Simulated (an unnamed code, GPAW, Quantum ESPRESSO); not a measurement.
# Angle-resolved view of monolayer T-HfTe2, part 4 of 7

Wanted: the bands by layer, the work function or ionisation potential, and valence spectra of monolayer T-HfTe2.

What experiments report for this system:
- Band energy, lower Te 5p valence band against Fermi level: -0.57 eV (ARPES; single layer grown by MBE on HOPG; 10 K; Measured in the low-temperature CDW state, relative to the Fermi level rather than the valence band top; passing remark). “Observation of possible excitonic charge density waves and metal-insulator transitions in atomically thin semimetals”, 2024, arxiv:2401.13886.

unnamed code, Quantum ESPRESSO 7.5 and GPAW 26.7.0; DFT, PBEsol, plane-wave PAW, default files, scalar-relativistic (the session's first sound run).

So far, work function, upper face (eV): step 3 (relaxing the atoms, PBEsol) 4.76; step 4 (bands by layer, PBEsol) 4.76; step 5 (with spin–orbit coupling, PBEsol spin-orbit) 4.72.

## (6) Quantum ESPRESSO: self-consistent run

This step: DFT, PBEsol, plane waves, ultrasoft GBRV pseudopotentials, scalar-relativistic (Quantum ESPRESSO 7.5).

The main run's cell is run in Quantum ESPRESSO, with other potentials, to see which digits hang on the program.

scf.in reads:

```
&control
  calculation = 'scf'
  prefix = 'pes'
  outdir = './tmp'
  pseudo_dir = './pp'
  tprnfor = .true.
/
&system
  ibrav = 0
  nat = 3
  ntyp = 2
  ecutwfc = 40.0
  ecutrho = 200.0
  occupations = 'smearing'
  nbnd = 20
  smearing = 'fd'
  degauss = 0.00367
/
&electrons
  conv_thr = 3e-09
  mixing_beta = 0.3
  electron_maxstep = 120
  mixing_mode = 'local-TF'
/
ATOMIC_SPECIES
Te 127.6000 te_pbesol_v1.uspp.F.UPF
Hf 178.4900 hf_pbesol_v1.uspp.F.UPF
CELL_PARAMETERS angstrom
 3.821093672 0.000000000 0.000000000
 -1.910546836 3.309164190 -0.000000000
 0.000000000 -0.000000000 18.478215738
ATOMIC_POSITIONS crystal
Te 0.333333333 0.666666667 0.597467063
Hf -0.000000000 0.000000000 0.500000000
Te 0.666666667 0.333333333 0.402532937
K_POINTS automatic
12 12 1 0 0 0
```

Started as:

```sh
$ OMP_NUM_THREADS=1 mpirun -n 4 pw.x -nk 4 -in scf.in > scf.out
```

Output:

```text
Program PWSCF v.7.5 starts

     This program is part of the open-source Quantum ESPRESSO suite
     for quantum simulation of materials; please cite
         "P. Giannozzi et al., J. Phys.:Condens. Matter 21 395502 (2009);
         "P. Giannozzi et al., J. Phys.:Condens. Matter 29 465901 (2017);
         "P. Giannozzi et al., J. Chem. Phys. 152 154105 (2020);
          URL
     in publications or presentations arising from this work. More details at

     Parallel version (MPI & OpenMP), running on       4 processor cores
     Number of MPI processes:                 4
     Threads/MPI process:                     1

     MPI processes distributed on     1 nodes
     9264 MiB available memory on the printing compute node when the environment starts

     Current dimensions of program PWSCF are:
     Max number of different atomic species (ntypx) = 10
     Max number of k-points (npk) =  40000
     Max angular momentum in pseudopotentials (lmaxx) =  4
     Message from routine setup:
     using ibrav=0 with symmetry is DISCOURAGED, use correct ibrav instead

     K-points division:     npool     =       4
     Subspace diagonalization in iterative solution of the eigenvalue problem:
     a serial algorithm will be used

     G-vector sticks info
     --------------------
     sticks:   dense  smooth     PW     G-vecs:    dense   smooth      PW
     Sum         721     583    163                75337    54051    8699

     Using Slab Decomposition

     bravais-lattice index     =            0
     lattice parameter (alat)  =       7.2208  a.u.
     unit-cell volume          =    1576.7493 (a.u.)^3
     number of atoms/cell      =            3
     number of atomic types    =            2
     number of electrons       =        24.00
     number of Kohn-Sham states=           20
     kinetic-energy cutoff     =      40.0000  Ry
     charge density cutoff     =     200.0000  Ry
     scf convergence threshold =      3.0E-09
     mixing beta               =       0.3000
     number of iterations used =            8  local-TF  mixing
     Exchange-correlation= SLA  PW   PSX  PSC
                           (   1   4  10   8   0   0   0)

     celldm(1)=   7.220821  celldm(2)=   0.000000  celldm(3)=   0.000000
     celldm(4)=   0.000000  celldm(5)=   0.000000  celldm(6)=   0.000000

     crystal axes: (cart. coord. in units of alat)
               a(1) = (   1.000000   0.000000   0.000000 )
               a(2) = (  -0.500000   0.866025  -0.000000 )
               a(3) = (   0.000000  -0.000000   4.835845 )

     reciprocal axes: (cart. coord. in units 2 pi/alat)
               b(1) = (  1.000000  0.577350  0.000000 )
               b(2) = ( -0.000000  1.154701  0.000000 )
               b(3) = ( -0.000000  0.000000  0.206789 )

     PseudoPot. # 1 for Te read from file:
     ./pp/te_pbesol_v1.uspp.F.UPF
     Pseudo is Ultrasoft + core correction, Zval =  6.0
     Generated by new atomic code, or converted to UPF format
     Using radial grid of  891 points,  5 beta functions with:
                l(1) =   0
                l(2) =   0
                l(3) =   1
                l(4) =   1
                l(5) =   2
     Q(r) pseudized with  6 coefficients,  rinner =    1.800   1.800   1.800
                                                       1.800   1.800

     PseudoPot. # 2 for Hf read from file:
     ./pp/hf_pbesol_v1.uspp.F.UPF
     Pseudo is Ultrasoft + core correction, Zval = 12.0
     Generated by new atomic code, or converted to UPF format
     Using radial grid of  921 points,  8 beta functions with:
                l(1) =   0
                l(2) =   0
                l(3) =   0
                l(4) =   1
                l(5) =   1
                l(6) =   2
                l(7) =   2
                l(8) =   3
     Q(r) pseudized with  6 coefficients,  rinner =    1.200   1.200   1.200
                                                       1.200   1.200   1.200
                                                       1.200

     atomic species   valence    mass     pseudopotential
     Te                6.00   127.60000     Te( 1.00)
     Hf               12.00   178.49000     Hf( 1.00)

     12 Sym. Ops., with inversion, found

   Cartesian axes

     site n.     atom                  positions (alat units)
         1        Te     tau(   1) = (  -0.0000000   0.5773503   2.8892580  )
         2        Hf     tau(   2) = (   0.0000000   0.0000000   2.4179224  )
         3        Te     tau(   3) = (   0.5000000   0.2886751   1.9465868  )

     number of k points=    19  Fermi-Dirac smearing, width (Ry)=  0.0037
                       cart. coord. in units 2pi/alat
        k(    1) = (   0.0000000   0.0000000   0.0000000), wk =   0.0138889
        k(    2) = (   0.0000000   0.0962250   0.0000000), wk =   0.0833333
        k(    3) = (   0.0000000   0.1924501   0.0000000), wk =   0.0833333
        k(    4) = (   0.0000000   0.2886751   0.0000000), wk =   0.0833333
        k(    5) = (   0.0000000   0.3849002   0.0000000), wk =   0.0833333
        k(    6) = (   0.0000000   0.4811252   0.0000000), wk =   0.0833333
        k(    7) = (   0.0000000  -0.5773503   0.0000000), wk =   0.0416667
        k(    8) = (   0.0833333   0.1443376   0.0000000), wk =   0.0833333
        k(    9) = (   0.0833333   0.2405626   0.0000000), wk =   0.1666667
        k(   10) = (   0.0833333   0.3367877   0.0000000), wk =   0.1666667
        k(   11) = (   0.0833333   0.4330127   0.0000000), wk =   0.1666667
        k(   12) = (   0.0833333   0.5292377   0.0000000), wk =   0.1666667
        k(   13) = (   0.1666667   0.2886751   0.0000000), wk =   0.0833333
        k(   14) = (   0.1666667   0.3849002   0.0000000), wk =   0.1666667
        k(   15) = (   0.1666667   0.4811252   0.0000000), wk =   0.1666667
        k(   16) = (   0.1666667   0.5773503   0.0000000), wk =   0.0833333
        k(   17) = (   0.2500000   0.4330127   0.0000000), wk =   0.0833333
        k(   18) = (   0.2500000   0.5292377   0.0000000), wk =   0.1666667
        k(   19) = (   0.3333333   0.5773503   0.0000000), wk =   0.0277778

     Dense  grid:    75337 G-vectors     FFT dimensions: (  36,  36, 160)

     Smooth grid:    54051 G-vectors     FFT dimensions: (  30,  30, 144)

     Check: negative core charge=   -0.000010

     Initial potential from superposition of free atoms

     starting charge      21.9996, renormalised to      24.0000

     negative rho (up, down):  1.167E-01 0.000E+00
[...]
total energy              =    -211.57533797 Ry
     estimated scf accuracy    <       0.00009150 Ry

     iteration # 14     ecut=    40.00 Ry     beta= 0.30
     Davidson diagonalization with overlap
     ethr =  3.81E-07,  avg # of iterations =  4.3

     negative rho (up, down):  1.127E-01 0.000E+00

     total energy              =    -211.57536642 Ry
     estimated scf accuracy    <       0.00000279 Ry

     iteration # 15     ecut=    40.00 Ry     beta= 0.30
     Davidson diagonalization with overlap
     ethr =  1.16E-08,  avg # of iterations =  3.6

     negative rho (up, down):  1.126E-01 0.000E+00

     total energy              =    -211.57536713 Ry
     estimated scf accuracy    <       0.00000112 Ry

     iteration # 16     ecut=    40.00 Ry     beta= 0.30
     Davidson diagonalization with overlap
     ethr =  4.66E-09,  avg # of iterations =  2.0

     negative rho (up, down):  1.126E-01 0.000E+00

     total energy              =    -211.57536731 Ry
     estimated scf accuracy    <       0.00000007 Ry

     iteration # 17     ecut=    40.00 Ry     beta= 0.30
     Davidson diagonalization with overlap
     ethr =  2.72E-10,  avg # of iterations =  2.0

     negative rho (up, down):  1.126E-01 0.000E+00

     total energy              =    -211.57536731 Ry
     estimated scf accuracy    <       0.00000003 Ry

     iteration # 18     ecut=    40.00 Ry     beta= 0.30
     Davidson diagonalization with overlap
     ethr =  1.20E-10,  avg # of iterations =  2.6

     negative rho (up, down):  1.126E-01 0.000E+00

     total energy              =    -211.57536731 Ry
     estimated scf accuracy    <       0.00000003 Ry

     iteration # 19     ecut=    40.00 Ry     beta= 0.30
     Davidson diagonalization with overlap
     ethr =  1.20E-10,  avg # of iterations =  2.0

     negative rho (up, down):  1.126E-01 0.000E+00

     total energy              =    -211.57536732 Ry
     estimated scf accuracy    <          4.2E-09 Ry

     iteration # 20     ecut=    40.00 Ry     beta= 0.30
     Davidson diagonalization with overlap
     ethr =  1.76E-11,  avg # of iterations =  2.0

     negative rho (up, down):  1.126E-01 0.000E+00

     End of self-consistent calculation

          k = 0.0000 0.0000 0.0000 (  6797 PWs)   bands (ev):

   -62.4576 -31.0908 -31.0759 -31.0759 -12.1277 -11.1095  -4.6730  -1.6899
    -1.6899  -1.5555   0.8319   0.8319   1.0133   1.2349   1.2349   3.6454
     4.1739   4.5288   4.5484   4.5484

          k = 0.0000 0.0962 0.0000 (  6751 PWs)   bands (ev):

   -62.4574 -31.0893 -31.0828 -31.0774 -12.0459 -11.0749  -4.5749  -2.1845
    -1.6672  -1.1941  -0.1034   0.3587   1.0373   1.6191   1.7012   3.7864
     3.9665   4.3546   4.4643   4.7666

          k = 0.0000 0.1925 0.0000 (  6745 PWs)   bands (ev):

   -62.4569 -31.1023 -31.0851 -31.0818 -11.8102 -10.9767  -4.2970  -2.7550
    -1.6298  -1.4284  -0.9851  -0.1692   0.8392   1.9291   2.1923   3.4948
     4.1238   4.3747   4.6851   5.2177

          k = 0.0000 0.2887 0.0000 (  6727 PWs)   bands (ev):

   -62.4561 -31.1285 -31.0880 -31.0794 -11.4546 -10.8307  -3.9397  -3.2506
    -2.6123  -1.6584  -1.1229  -0.5133   0.4796   2.2302   2.5084   3.5744
     4.4422   4.6007   5.1356   5.4908

          k = 0.0000 0.3849 0.0000 (  6720 PWs)   bands (ev):

   -62.4554 -31.1548 -31.0941 -31.0737 -11.0535 -10.6571  -4.1924  -3.5244
    -3.0357  -1.7867  -1.4722  -0.6524   0.1822   2.6171   2.7431   4.0653
     4.5720   4.5877   5.2345   5.5067

          k = 0.0000 0.4811 0.0000 (  6738 PWs)   bands (ev):

   -62.4548 -31.1739 -31.0986 -31.0695 -10.7560 -10.4637  -4.8701  -3.7423
    -2.7342  -1.9213  -1.7509  -0.6878   0.0328   2.9578   3.0698   3.6906
     4.6951   4.7116   4.9745   5.9781

          k = 0.0000-0.5774 0.0000 (  6740 PWs)   bands (ev):

   -62.4546 -31.1809 -31.1003 -31.0679 -10.6655 -10.3526  -5.1516  -3.8084
    -2.6443  -1.9746  -1.7860  -0.6943  -0.0134   3.0571   3.2175   3.5317
     4.3670   4.7313   5.6738   5.7317

          k = 0.0833 0.1443 0.0000 (  6757 PWs)   bands (ev):

   -62.4571 -31.0958 -31.0865 -31.0808 -11.8869 -11.0085  -4.3857  -2.5976
    -1.6716  -1.0505  -0.9414  -0.2061   1.0783   1.8245   2.0146   3.7068
     4.0098   4.1879   4.5915   5.0958

          k = 0.0833 0.2406 0.0000 (  6736 PWs)   bands (ev):

[...]
4.0484   4.4114   5.0396   5.5218

          k = 0.0833 0.3368 0.0000 (  6721 PWs)   bands (ev):

[...]
4.3244   4.9646   5.3923   5.7239

          k = 0.0833 0.4330 0.0000 (  6730 PWs)   bands (ev):

[...]
4.5758   4.7358   5.5502   5.7916

          k = 0.0833 0.5292 0.0000 (  6734 PWs)   bands (ev):

[...]
4.2118   4.7967   5.6659   6.4619

          k = 0.1667 0.2887 0.0000 (  6723 PWs)   bands (ev):

[...]
4.2634   4.8687   5.5728   5.9554

          k = 0.1667 0.3849 0.0000 (  6721 PWs)   bands (ev):

[...]
4.7428   5.3650   5.5471   6.1890

          k = 0.1667 0.4811 0.0000 (  6727 PWs)   bands (ev):

[...]
4.5298   5.2430   5.9767   6.2727

          k = 0.1667 0.5774 0.0000 (  6746 PWs)   bands (ev):

   -62.4545 -31.1719 -31.1169 -31.0667 -10.5366 -10.3354  -4.8519  -3.7428
    -2.6328  -2.3690  -2.1653  -1.8478   1.0436   2.8714   2.9164   3.7618
     4.0268   5.3842   5.8955   6.7548

          k = 0.2500 0.4330 0.0000 (  6751 PWs)   bands (ev):

   -62.4546 -31.1608 -31.1206 -31.0680 -10.5732 -10.4864  -4.3114  -3.7147
    -2.7729  -2.5179  -2.4084  -1.7316   1.7163   1.8315   3.1117   3.4041
     5.0684   5.2372   6.0179   6.1627

          k = 0.2500 0.5292 0.0000 (  6744 PWs)   bands (ev):

   -62.4544 -31.1617 -31.1314 -31.0660 -10.4314 -10.3557  -4.4871  -3.7179
    -3.2108  -2.5214  -2.2482  -1.9991   1.6115   2.2874   2.8269   3.6658
     4.5407   5.2684   6.1673   6.7239

          k = 0.3333 0.5774 0.0000 (  6783 PWs)   bands (ev):

   -62.4543 -31.1488 -31.1488 -31.0654 -10.3442 -10.3442  -4.2401  -3.7127
    -3.7127  -2.5697  -2.1440  -2.1440   2.0330   2.2777   2.2777   4.2355
     4.2355   4.8905   7.0006   7.0006

     the Fermi energy is     0.0922 ev

!    total energy              =    -211.57536732 Ry
     estimated scf accuracy    <          5.7E-11 Ry
     smearing contrib. (-TS)   =      -0.00040068 Ry
     internal energy E=F+TS    =    -211.57496664 Ry

     The total energy is F=E-TS. E is the sum of the following terms:
     one-electron contribution =    -534.05746790 Ry
     hartree contribution      =     267.76928777 Ry
     xc contribution           =    -104.05145065 Ry
     ewald contribution        =     158.76466415 Ry

     convergence has been achieved in  20 iterations

     negative rho (up, down):  1.126E-01 0.000E+00

     Forces acting on atoms (cartesian axes, Ry/au):

     atom    1 type  1   force =    -0.00000000   -0.00000000    0.00268662
     atom    2 type  2   force =     0.00000000    0.00000000    0.00000000
     atom    3 type  1   force =     0.00000000    0.00000000   -0.00268662

     Total force =     0.003799     Total SCF correction =     0.000001

     XML data file, charge density, pseudopotentials, collected wavefunctions

     Called by init_run:

     Called by electrons:

     Called by c_bands:

     Called by *egterg:

     Called by h_psi:

     General routines

     Parallel routines

=------------------------------------------------------------------------------=
   JOB DONE.
=------------------------------------------------------------------------------=
```

Numbers from this step:

```yaml
free_energy: -2878.6295 eV
fermi_energy: 0.09224 eV
```

## (7) Quantum ESPRESSO: planar potential

pp.x writes the bare plus Hartree potential and average.x takes its planar mean, whose flat part in the vacuum is the vacuum level.

pp.in reads:

```
&inputpp
  prefix = 'pes'
  outdir = './tmp'
  filplot = 'v.dat'
  plot_num = 11
/
```

average.in reads:

```
1
v.dat
1.0
400
3
3.779
```

Started as:

```sh
$ OMP_NUM_THREADS=1 pp.x -in pp.in > pp.out
$ OMP_NUM_THREADS=1 average.x < average.in > average.out
```

Output:

```text
[banner, memory and clock lines left out]
Program POST-PROC v.7.5 starts

          URL

     ./tmp/pes.save/

     IMPORTANT: XC functional enforced from input :
     Exchange-correlation= PBESOL
                           (   1   4  10   8   0   0   0)
     Any further DFT definition will be discarded
     Please, verify this is what you really want

     G-vector sticks info

     Check: negative core charge=   -0.000010

     negative rho (up, down):  1.126E-01 0.000E+00

     Calling punch_plot, plot_num =  11
     Writing data to file  v.dat
     Message from routine chdens:
     namelist plot not found or invalid, exiting
```

Numbers from this step:

```
work function, upper face : 4.747 eV
work function, lower face : 4.747 eV
```

From the Fermi level. The planar mean, electrostatic potential by z:

| z (Å) | planar mean, electrostatic potential (eV) |
| --- | --- |
| 0.0 | 4.75 |
| 0.5 | 4.75 |
| 1.0 | 4.75 |
| 1.5 | 4.75 |
| 2.0 | 4.75 |
| 2.5 | 4.75 |
| 3.0 | 4.75 |
| 3.5 | 4.75 |
| 4.0 | 4.74 |
| 4.5 | 4.73 |
| 5.0 | 4.69 |
| 5.5 | 4.52 |
| 6.0 | 3.79 |
| 6.5 | 1.51 |
| 7.0 | 11.7 |
| 7.5 | 19.1 |
| 8.0 | 5.97 |
| 8.5 | -4.26 |
| 9.0 | -4.93 |
| 9.5 | -4.95 |
| 10.0 | -4.18 |
| 10.5 | 6.75 |
| 11.0 | 19.2 |
| 11.5 | 11.0 |
| 12.0 | 1.53 |
| 12.5 | 3.85 |
| 13.0 | 4.53 |
| 13.5 | 4.69 |
| 14.0 | 4.73 |
| 14.5 | 4.74 |
| 15.0 | 4.75 |
| 15.5 | 4.75 |
| 16.0 | 4.75 |
| 16.5 | 4.75 |
| 17.0 | 4.75 |
| 17.5 | 4.75 |
| 18.0 | 4.75 |

(Part 4 of 7 ends here.)

[Logs are printed without paths, hosts, clocks, repeated set-up lines and the standing remarks that a program may print on its own settings, such as how far it seeks lower states.]

[Hosts, paths, dates, database ids (printed as entryN), source tags and the programs' standing remarks are cut or masked in the printed files.]

[Maps of the electrostatic potential energy from the unnamed code leave out the sawtooth potential of an applied field or a dipole correction, so their vacuum need not be flat; work functions include it.]
